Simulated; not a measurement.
**NiI2: parallel and opposed starts**

Aim: find out whether NiI2 carries moments, and which collinear order costs least.

Program: an electronic-structure code. Level of theory: PBE with U = 6 eV on Ni d; plane-wave spin-polarised DFT, collinear, PAW, self-consistent single point; PAW set soft_1. Results are calculated unless marked as measured.

## Step 1: Set-up

Symmetry: R-3m, No. 166, trigonal system. Conventional cell: a = 3.928 Å, b = 3.928 Å, c = 19.808 Å, α = 90.00°, β = 90.00°, γ = 120.00°. Nearest to Ni lie 6 I at 2.69 Å. I has 3 Ni at 2.69 Å nearest. Farther neighbours and most contacts between anions are not listed.

## Step 2: Order 1, typed as ferro +

The density is converged from the given moments; the state reached depends on that start.

All moments start parallel, the simplest order.

Contents of input.yaml:

```yaml
crystal:
  lattice:
    - [1.964, 1.133916, 6.602833]
    - [-1.964, 1.133916, 6.602833]
    - [0.0, -2.267832, 6.602833]
  atoms:
    - { symbol: Ni, position: [0.0, 0.0, 0.0], spin: 2.0 }
    - { symbol: I, position: [0.26046155, 0.26046155, 0.26046155] }
    - { symbol: I, position: [0.73953845, 0.73953845, 0.73953845] }
magnetization:
  spin_polarized: true
kpoints:
  mp_grid: { grid: [8, 8, 8] }
hamiltonian:
  xc: pbe
  hubbard:
    sites: [{ species: Ni, l: d, u_eff: 6.0 }]
    projectors: ortho-atomic
  pseudopotentials: { kind: paw, paw: { folder: soft_1 } }
scf:
  occupations: { method: fermi_dirac, width: 0.05 }
checkpoint:
  write: ground.run
  compress: false
  write_wavefunctions: false
  write_every: 100000
```

The run is started by

```bash
$ dft run input.yaml --threads 4 --pin off --max-ram 8192MiB --backend cpu --events-out ev --progress --plain --runs-dir out
```

Numbers of over 12 decimals in the logs are rounded to 6 here.

What it wrote:

```text
basis.fft_grid_basis auto: the FFT boxes are laid along the combinations [[1, 0, -1], [0, 1, -1], [0, 0, 1]] of the cell's own vectors, 3.928, 3.928 and 6.981 Å long. The dense box has 27×27×48 points. Along the cell's own vectors, as sized, it would have 48×48×48, 3.16 times as many. Of the 12 symmetry operations that the crystal satisfies within crystal.symmetry.tolerance (time reversal apart; of a slab, those that [...]
Engine: dft, aarch64-unknown-linux-gnu
Pseudopotentials: kind: paw
Pseudopotential: Ni, paw, valence charge 18, recommended cutoff 420 eV (normal), soft_1/Ni.paw
Pseudopotential: I, paw, valence charge 17, recommended cutoff 420 eV (normal), soft_1/I.paw
Functional definition: PBE
  parameter kappa = 0.804
  parameter beta = 0.066725
  exchange = pbe_x(kappa = kappa, mu = beta*pi^2/3)
  correlation = pbe_c(beta = beta)
Crystal: 3 atoms, lattice volume = 88.227 Å³
Basis set: ecut = 420 eV, 1739 PW (Γ), FFT grids on a1−a3, a2−a3, a3
Bands: 33, of which v1, the nominal top of the filled ones, is band 26 counted from 1 (25 counted from 0)
Symmetry: 12 space group operations
Space group: R-3m (ITA 166), of the structure as read, at distance tolerance 4.5e-5 Å
Magnetic group: BNS 166.97 (UNI 1327), of the structure as read, at distance tolerance 4.5e-5 Å
k-points: 65 of 512
Non-local potential: Ni, projectors of the file, l = 0: 3, l = 1: 2, l = 2: 3, l = 3: 1
Non-local potential: I, projectors of the file, l = 0: 2, l = 1: 2, l = 2: 2, l = 3: 1
PAW form: soft (Blöchl's): semilocal exchange-correlation on the pseudo side does not see the compensation charge
PAW one-centre angular grid: Ni, 590 points (default); XC on 64 Gauss nodes
PAW one-centre angular grid: I, 590 points (default); XC on 64 Gauss nodes
Initial density: superposition of atomic densities (chi_scale 0.1, normalization cell, long waves kept (reshape's long-wave potential 0.09 eV rms))
Starting moments: Σ|m| = 2 μB on 1 of 3 sites
Initial wavefunctions: pseudopotential atomic-orbital guess
Functional: x = pbe(κ = 0.804, μ = 0.219515), c = pbe(β = 0.066725)
SCF iter   1: F=—  HF=-20869.781602 eV  |F-HF|=—  |Δ(HF+E_count)|=         —  Δρ=2.01e-1 (↑2.46e-2 ↓2.01e-1)  dr2=4.49e1  dr2_m=6.89e0  M=0.357 μB ∫|m|=0.385 μB  β_m=0.30  ethr=3.10e-3  ⟨swp⟩=8.7  Hψ=21136  notcnv=0  defer=9
preconditioner: auto → Kerker (q_TF=auto, 2.498 Å⁻¹)  [metal: Δε(μ)=0.006 eV  Ē_g=12.044 eV  σ=0.050 eV  W_gap=0.03  n_scr=28 (ndim 8)  ℏωp=19.4 eV  f_vac=0.140  D(μ)=4.19/eV (n_scr^D=36)]
spin=Collinear: Kerker preconditioning applied to the charge; magnetization (m = ρ↑ − ρ↓) channel mixes plain (no charge-response kernel on spin).
SCF iter   2: F=—  HF=-20864.479888 eV  |F-HF|=—  |Δ(HF+E_count)|=    5.30e0  Δρ=4.85e-2 (↑3.68e-2 ↓4.85e-2)  dr2=5.55e0  dr2_m=1.07e0  M=1.253 μB ∫|m|=1.294 μB  β_m=0.30  ethr=3.10e-3  ⟨swp⟩=3.5  Hψ=11336  notcnv=0  defer=189
SCF iter   3: F=—  HF=-20863.832080 eV  |F-HF|=—  |Δ(HF+E_count)|=   6.48e-1  Δρ=2.65e-2 (↑2.31e-2 ↓2.65e-2)  dr2=2.44e0  dr2_m=2.96e-1  M=1.498 μB ∫|m|=1.538 μB  β_m=0.30  ethr=3.10e-3  ⟨swp⟩=2.7  Hψ=6770  notcnv=0  defer=188
SCF iter   4: F=—  HF=-20863.649149 eV  |F-HF|=—  |Δ(HF+E_count)|=   1.83e-1  Δρ=3.58e-2 (↑9.92e-3 ↓3.58e-2)  dr2=1.08e0  dr2_m=2.43e-1  M=1.983 μB ∫|m|=2.015 μB  β_m=1.00  ethr=3.10e-3  ⟨swp⟩=3.2  Hψ=9502  notcnv=0  defer=182
SCF iter   5: F=—  HF=-20863.908687 eV  |F-HF|=—  |Δ(HF+E_count)|=   2.60e-1  Δρ=7.88e-3 (↑7.88e-3 ↓6.27e-3)  dr2=1.88e-1  dr2_m=2.05e-3  M=1.997 μB ∫|m|=2.059 μB  β_m=0.30  ethr=2.09e-3  ⟨swp⟩=2.4  Hψ=6019  notcnv=0  defer=180
SCF iter   6: F=—  HF=-20864.102801 eV  |F-HF|=—  |Δ(HF+E_count)|=   1.94e-1  Δρ=2.27e-2 (↑8.66e-3 ↓2.27e-2)  dr2=7.88e-1  dr2_m=4.20e-2  M=1.982 μB ∫|m|=2.044 μB  β_m=0.30  ethr=3.61e-4  ⟨swp⟩=3.6  Hψ=9375  notcnv=0  defer=179
SCF iter   7: F=—  HF=-20864.098663 eV  |F-HF|=—  |Δ(HF+E_count)|=   4.14e-3  Δρ=8.25e-3 (↑8.25e-3 ↓2.20e-3)  dr2=2.19e-2  dr2_m=1.47e-2  M=1.999 μB ∫|m|=2.065 μB  β_m=1.00  ethr=3.61e-4  ⟨swp⟩=3.0  Hψ=6529  notcnv=0  defer=180
SCF iter   8: F=—  HF=-20864.245181 eV  |F-HF|=—  |Δ(HF+E_count)|=   1.47e-1  Δρ=7.16e-3 (↑5.44e-3 ↓7.16e-3)  dr2=1.17e-1  dr2_m=6.51e-4  M=1.999 μB ∫|m|=2.067 μB  β_m=0.30  ethr=4.20e-5  ⟨swp⟩=2.3  Hψ=8555  notcnv=0  defer=180
SCF iter   9: F=—  HF=-20864.291086 eV  |F-HF|=—  |Δ(HF+E_count)|=   4.59e-2  Δρ=3.62e-3 (↑3.62e-3 ↓2.54e-3)  dr2=2.60e-3  dr2_m=7.02e-3  M=2.000 μB ∫|m|=2.068 μB  β_m=1.00  ethr=4.20e-5  ⟨swp⟩=2.1  Hψ=9168  notcnv=0  defer=180
SCF iter  10: F=—  HF=-20864.334378 eV  |F-HF|=—  |Δ(HF+E_count)|=   4.33e-2  Δρ=8.06e-3 (↑6.24e-4 ↓8.06e-3)  dr2=5.83e-2  dr2_m=1.21e-2  M=2.000 μB ∫|m|=2.066 μB  β_m=1.00  ethr=5.00e-6  ⟨swp⟩=2.0  Hψ=5324  notcnv=0  defer=180
[...]
spin-set hold released at iteration 16 (site moments' squared step at or under half its running peak, from the soft ceiling on): the magnetisation degrees of freedom join the quasi-Newton model from the next iteration; the mixer history was flushed
[...]
SCF iter  21: F=—  HF=-20864.440887 eV  |F-HF|=—  |Δ(HF+E_count)|=   5.67e-6  Δρ=1.38e-4 (↑5.52e-5 ↓1.38e-4)  dr2=8.36e-5  dr2_m=4.75e-6  M=2.000 μB ∫|m|=2.058 μB  β_m=0.91  ethr=7.28e-7  ⟨swp⟩=2.0  Hψ=6244  notcnv=0  defer=177
SCF iter  22: F=—  HF=-20864.440890 eV  |F-HF|=—  |Δ(HF+E_count)|=   2.34e-6  Δρ=2.08e-4 (↑6.52e-5 ↓2.08e-4)  dr2=8.25e-5  dr2_m=4.68e-6  M=2.000 μB ∫|m|=2.058 μB  β_m=0.96  ethr=1.61e-7  ⟨swp⟩=1.3  Hψ=4168  notcnv=0  defer=177
SCF iter  23: F=—  HF=-20864.440884 eV  |F-HF|=—  |Δ(HF+E_count)|=   5.21e-6  Δρ=4.46e-5 (↑1.05e-5 ↓4.46e-5)  dr2=2.46e-6  dr2_m=3.94e-7  M=2.000 μB ∫|m|=2.058 μB  β_m=0.98  ethr=1.59e-7  ⟨swp⟩=2.0  Hψ=5305  notcnv=0  defer=177
SCF iter  24: F=—  HF=-20864.440886 eV  |F-HF|=—  |Δ(HF+E_count)|=   1.29e-6  Δρ=2.40e-5 (↑8.40e-6 ↓2.40e-5)  dr2=9.26e-7  dr2_m=5.74e-8  M=2.000 μB ∫|m|=2.058 μB  β_m=0.99  ethr=4.72e-9  ⟨swp⟩=2.0  Hψ=5130  notcnv=0  defer=177
SCF iter  25: F=-20864.440886 eV  HF=-20864.440886 eV  |F-HF|=1.24e-8  |Δ(HF+E_count)|=   3.32e-7  Δρ=5.21e-6 (↑1.69e-6 ↓5.21e-6)  dr2=4.11e-8  dr2_m=3.93e-9  M=2.000 μB ∫|m|=2.058 μB  ethr=1.92e-10  ⟨swp⟩=1.5  Hψ=10393  notcnv=0
SCF 1 converged in 25 iterations: F = -20864.440886 eV  dr2 = 4.11e-8
  greatest PAW one-centre occupation: 1.001 electrons in one spin orbital (limit 2), on the Ni atom at site 0 (counted from 0), in its partial waves of l = 1
Symmetry: 4 space group operations
k-points: 150 of 512
Initial density: read from a saved state, or passed on in memory by an earlier SCF of this step, an earlier step, the calling program or the single point that the run made first
Starting moments: Σ|m| = 2 μB on 1 of 3 sites; this step starts from the density that it was given
Initial wavefunctions: those read from a saved state, or passed on in memory by an earlier step or the calling program
iter 1 solved again at ethr=7.87e-11 eV; its pass at ethr=1.92e-6 eV (dr2=4.09e-8 eV) is discarded
SCF iter   1: F=—  HF=-20864.440886 eV  |F-HF|=—  |Δ(HF+E_count)|=         —  Δρ=5.19e-6 (↑1.67e-6 ↓5.19e-6)  dr2=4.12e-8  dr2_m=3.96e-9  M=2.000 μB ∫|m|=2.058 μB  ethr=7.87e-11  ⟨swp⟩=1.0  Hψ=55648  notcnv=0
preconditioner: auto → Resta (q_TF=auto, 2.498 Å⁻¹)  ε∞=4.1  [insulator: Δε(μ)=1.154 eV  Ē_g=11.066 eV  σ=0.050 eV  W_gap=1.00  n_scr=28 (ndim 8)  ℏωp=19.4 eV  f_vac=0.154  D(μ)=0.00/eV (n_scr^D=0)  ε∞_Penn≈4.1]
spin=Collinear: Resta preconditioning applied to the charge; magnetization (m = ρ↑ − ρ↓) channel mixes plain (no charge-response kernel on spin).
SCF iter   2: F=—  HF=-20864.438750 eV  |F-HF|=—  |Δ(HF+E_count)|=   2.14e-3  Δρ=6.03e-3 (↑1.80e-3 ↓6.03e-3)  dr2=5.09e-2  dr2_m=3.76e-3  M=2.000 μB ∫|m|=2.056 μB  ethr=1.92e-6  ⟨swp⟩=1.0  Hψ=49971  notcnv=0
SCF iter   3: F=—  HF=-20864.441070 eV  |F-HF|=—  |Δ(HF+E_count)|=   2.32e-3  Δρ=3.37e-4 (↑3.09e-4 ↓3.37e-4)  dr2=1.27e-3  dr2_m=6.13e-6  M=2.000 μB ∫|m|=2.057 μB  ethr=1.92e-6  ⟨swp⟩=1.0  Hψ=30426  notcnv=0
SCF iter   4: F=—  HF=-20864.440886 eV  |F-HF|=—  |Δ(HF+E_count)|=   1.84e-4  Δρ=1.14e-4 (↑6.98e-5 ↓1.14e-4)  dr2=1.90e-5  dr2_m=5.30e-7  M=2.000 μB ∫|m|=2.058 μB  ethr=1.92e-6  ⟨swp⟩=1.0  Hψ=21040  notcnv=0
an SCF along what the orbitals of the run's state read of its open shells (or to have them read: on a GPU, or by another smearing), with 8 of the crystal's symmetry operations given up (150 k-points in place of 65), reached no lower state that the run goes on to. This is no proof of a minimum
SCF converged after 25 iterations
Magnetization: 2.0000 μB (27.0000 up, 25.0000 down)
Absolute magnetization: 2.0555 μB (∫|ρ↑−ρ↓|, with the PAW one-centre terms)
Spin contamination: 0.0041 ħ² per cell (⟨S²⟩ above its minimum at these occupations)
Per-site moments (μB) at R_I (Å): [(1.439922, 1.108904), (0.166809, 1.108904), (0.166809, 1.108904)]
Free energy (F): -20864.440886 eV
Harris-Foulkes:  -20864.440886 eV  (|F-HF|=1.24e-8)
Internal energy: -20864.440885 eV  (E = F + TS)
E sigma→0 (E₀):  -20864.440886 eV
Entropy (-TS):   -0.000001 eV (-0.000 meV/atom)
Fermi energy:    8.387050 eV
--- Per-component energies (eV) ---
  E_band       = -1193.937101
  E_kinetic    = 654.456619
  E_local      = -9504.571999  (includes V_loc(G=0)·N_el)
  E_nonlocal   = 117.693687
  E_hartree    = 4592.607412
  E_xc         = -327.496244
  E_vxc        = -366.099540  (∫ρ·V_xc dr)
  E_hubbard    = 1.434674  (on-site DFT+U / exact-exchange correction)
  E_vhub       = -22.896695  (the Hubbard potential's part of the band-sum identity)
  E_paw        = -11225.830057  (= ΣΔE_a)
  E_vpaw       = -1257.739530  (= ΣTr[D̂ρ^β])
  E_aug_tail   = -0.004010  (compensation charges beyond the density's cutoff)
  E_ewald      = -5172.730968
  E_smearing   = -0.000001  (= −TS)
  E_closure    = 0.000000  (closes the sum)
  Σ components = -20864.440886   (vs F -20864.440886, Δ=0.00e0)
Occupation matrices written to <dir>
```

Elapsed: 46 s, on 4 threads of Arm Neoverse V1, shared host; peak memory 2.1 GiB.

Reading the cycles: dr2 is the Hartree energy of the density residual (eV), the measure of convergence; HF is the Harris–Foulkes estimate of the energy, which meets the free energy F at convergence.

Site moment by atom:

```csv
atom,site moment (μB)
Ni1,1.44
I2,0.17
I3,0.17
```

The run ends ferromagnetic, with moments up to 1.44 μB.

## Step 3: Order 2, typed as antiferro q=(0,0,1/2) +−

Wavevectors q are in fractions of the reciprocal vectors of the first cell as typed.

Now an order with opposed moments, at the same cutoff and smearing.

To compare like with like, the orbital state of the lowest run so far is carried over.

The cell is doubled to 6 atoms to hold this order.

Contents of input.yaml:

```yaml
crystal:
  lattice:
    - [1.964, 1.133916, 6.602833]
    - [-1.964, 1.133916, 6.602833]
    - [0.0, -4.535664, 13.205666]
  atoms:
    - { symbol: Ni, position: [0.0, 0.0, 0.0], spin: 2.0 }
    - { symbol: Ni, position: [0.0, 0.0, 0.5], spin: -2.0 }
    - { symbol: I, position: [0.26046155, 0.26046155, 0.130230775] }
    - { symbol: I, position: [0.26046155, 0.26046155, 0.630230775] }
    - { symbol: I, position: [0.73953845, 0.73953845, 0.369769225] }
    - { symbol: I, position: [0.73953845, 0.73953845, 0.869769225] }
magnetization:
  spin_polarized: true
kpoints:
  mp_grid: { grid: [8, 8, 4] }
hamiltonian:
  xc: pbe
  hubbard:
    occupation_matrices:
      a0_more:
        matrix:
          - [0.9959, 0.0, 0.0, 0.0, 0.0]
          - [0.0, 0.9967, 0.0, 0.0, -0.0007]
          - [0.0, 0.0, 0.9967, -0.0007, 0.0]
          - [0.0, 0.0, -0.0007, 0.9953, 0.0]
          - [0.0, -0.0007, 0.0, 0.0, 0.9953]
      a0_less:
        matrix:
          - [0.9922, 0.0, 0.0, 0.0, 0.0]
          - [0.0, 0.5454, 0.0, 0.0, 0.3191]
          - [0.0, 0.0, 0.5454, 0.3191, 0.0]
          - [0.0, 0.0, 0.3191, 0.7629, 0.0]
          - [0.0, 0.3191, 0.0, 0.0, 0.7629]
    sites:
      - { site: 0, l: d, u_eff: 6.0, starting_ns: [{ spin: up, occupation_matrix: a0_more }, { spin: down, occupation_matrix: a0_less }] }
      - { site: 1, l: d, u_eff: 6.0, starting_ns: [{ spin: up, occupation_matrix: a0_less }, { spin: down, occupation_matrix: a0_more }] }
    projectors: ortho-atomic
  pseudopotentials: { kind: paw, paw: { folder: soft_1 } }
scf:
  occupations: { method: fermi_dirac, width: 0.05 }
  lower_state_search: "off"
checkpoint:
  write: ground.run
  compress: false
  write_wavefunctions: false
  write_every: 100000
```

What it wrote:

```text
[...]
Crystal: 6 atoms, lattice volume = 176.455 Å³
Basis set: ecut = 420 eV, 3447 PW (Γ)
Bands: 65, of which v1, the nominal top of the filled ones, is band 52 counted from 1 (51 counted from 0)
[... 1 set-up line left out ...]
[...]
k-points: 78 of 256
[...]
Starting moments: Σ|m| = 4 μB on 2 of 6 sites
Starting magnetic order: antiferromagnet; a translation exchanges its spin sublattices: spin-degenerate at every k-point
[...]
SCF iter   1: F=—  HF=-41738.974223 eV  |F-HF|=—  |Δ(HF+E_count)|=         —  Δρ=1.39e-1 (↑1.39e-1 ↓1.39e-1)  dr2=8.53e1  dr2_m=1.27e1  M=0.000 μB ∫|m|=0.874 μB  β_m=0.30  ethr=3.10e-3  ⟨swp⟩=7.7  Hψ=21660  notcnv=0  defer=102
[...]
SCF iter  13: F=—  HF=-41728.859257 eV  |F-HF|=—  |Δ(HF+E_count)|=   1.29e-3  Δρ=6.38e-5 (↑6.38e-5 ↓6.38e-5)  dr2=6.81e-6  dr2_m=1.98e-7  M=0.000 μB ∫|m|=3.654 μB  β_m=0.30  ethr=2.17e-7  ⟨swp⟩=2.0  Hψ=8680  notcnv=0  defer=374
[...]
spin-set hold released at iteration 13 (site moments contracting): the magnetisation degrees of freedom join the quasi-Newton model from the next iteration; the mixer history was flushed
SCF iter  14: F=—  HF=-41728.860093 eV  |F-HF|=—  |Δ(HF+E_count)|=   8.36e-4  Δρ=2.73e-4 (↑2.73e-4 ↓2.73e-4)  dr2=2.44e-4  dr2_m=6.05e-5  M=0.000 μB ∫|m|=3.657 μB  β_m=0.30  ethr=6.54e-9  ⟨swp⟩=2.1  Hψ=8769  notcnv=0  defer=374
[...]
SCF iter  22: F=-41728.861364 eV  HF=-41728.861364 eV  |F-HF|=1.72e-9  |Δ(HF+E_count)|=  5.82e-10  Δρ=7.40e-7 (↑7.40e-7 ↓7.40e-7)  dr2=3.21e-9  dr2_m=8.98e-11  M=0.000 μB ∫|m|=3.663 μB  ethr=8.87e-11  ⟨swp⟩=2.0  Hψ=14169  notcnv=0
SCF 1 converged in 22 iterations: F = -41728.861364 eV  dr2 = 3.21e-9
[...]
SCF converged after 22 iterations
Magnetization: 0.0000 μB (52.0000 up, 52.0000 down)
Absolute magnetization: 3.6361 μB (∫|ρ↑−ρ↓|, with the PAW one-centre terms)
[...]
Per-site moments (μB) at R_I (Å): [(1.444445, 1.108904), (-1.444445, 1.108904), (0.055248, 1.108904), (-0.055248, 1.108904), (-0.055248, 1.108904), (0.055248, 1.108904)]
Free energy (F): -41728.861364 eV
[...]
Internal energy: -41728.861363 eV  (E = F + TS)
E sigma→0 (E₀):  -41728.861363 eV
Entropy (-TS):   -0.000001 eV (-0.000 meV/atom)
Fermi energy:    8.409398 eV
[...]
--- Specified on-site occupations, and those of the state reported ---
  electrons in the specified blocks: 17.1774 specified, 17.1685 found
  site 0 (l=d) ↓: largest change of an orbital's occupation 0.0065; electrons 3.6088 specified, 3.6056 found; spectral distance 0.0065
  site 1 (l=d) ↑: largest change of an orbital's occupation 0.0065; electrons 3.6088 specified, 3.6056 found; spectral distance 0.0065
[...]
Occupation matrices written to <dir>
```

Run time: 30 s. Hardware: 4 threads; peak memory 1.6 GiB.

Site moment by atom:

```csv
atom,site moment (μB)
Ni1,1.44
Ni2,-1.44
I3,0.06
I4,-0.06
I5,-0.06
I6,0.06
```

The run ends antiferromagnetic, with moments up to 1.44 μB, 3.40 meV an atom above the first run in free energy.

## Step 4: Energies of the orders

Lowest of the starts tried; no proof of the ground state. Ranking, by row:

```
             typed order        final state  order kept  energy over the lowest (meV an atom)  energy (meV a magnetic atom)  largest moment (μB)  net moment (μB a cell)  atoms
                 ferro +      ferromagnetic         yes                                     0                             0                 1.44                       2      3
antiferro q=(0,0,1/2) +-  antiferromagnetic         yes                                 3.401                          10.2                1.444                       0      6
```

## Step 5: Results

| Item | Value |
| --- | --- |
| lowest state found | ferromagnetic (typed ferro +) |
| largest site moment in that state | 1.44 μB |
| net moment a cell in that state | 2 μB |
| next state | antiferromagnetic, 10.2 meV a magnetic atom higher |

**Reading.** Of the runs that finished, the ferromagnetic state from the start «ferro +» lies lowest, with moments up to 1.44 μB, 10 meV a magnetic atom below the next, an antiferromagnetic state. The moments on Ni change by no more than 1 % between the orders, so they keep their size. A coupling run on the lowest state with moments reads a negative rotation (-13 meV a cell at q = (0.40, -0.50, -0.40) of its cell, a point of a coarse mesh), so another order, collinear or not, may lie lower; for orders in the ranking the self-consistent energies outweigh this reading.

Caveats: Only the starts of this study were tried; further patterns, canted and longer-period orders are not in the ranking. The cell is a database entry; whether it is the phase that this substance takes at low temperature was not checked, so the results belong to this structure alone.

[Logs and program files are shortened in this print: banners, set-up blocks, solver, clock and traceback lines can be left out without a mark of their own.]

[Logs are printed without paths, hosts, clocks, repeated set-up lines and the standing remarks that a program may print on its own settings, such as how far it seeks lower states.]

[Hosts, paths, dates, database ids (printed as entryN), source tags and the programs' standing remarks are cut or masked in the printed files.]

[Where a cell is said to come from a database of computed structures, the database is the Materials Project.]
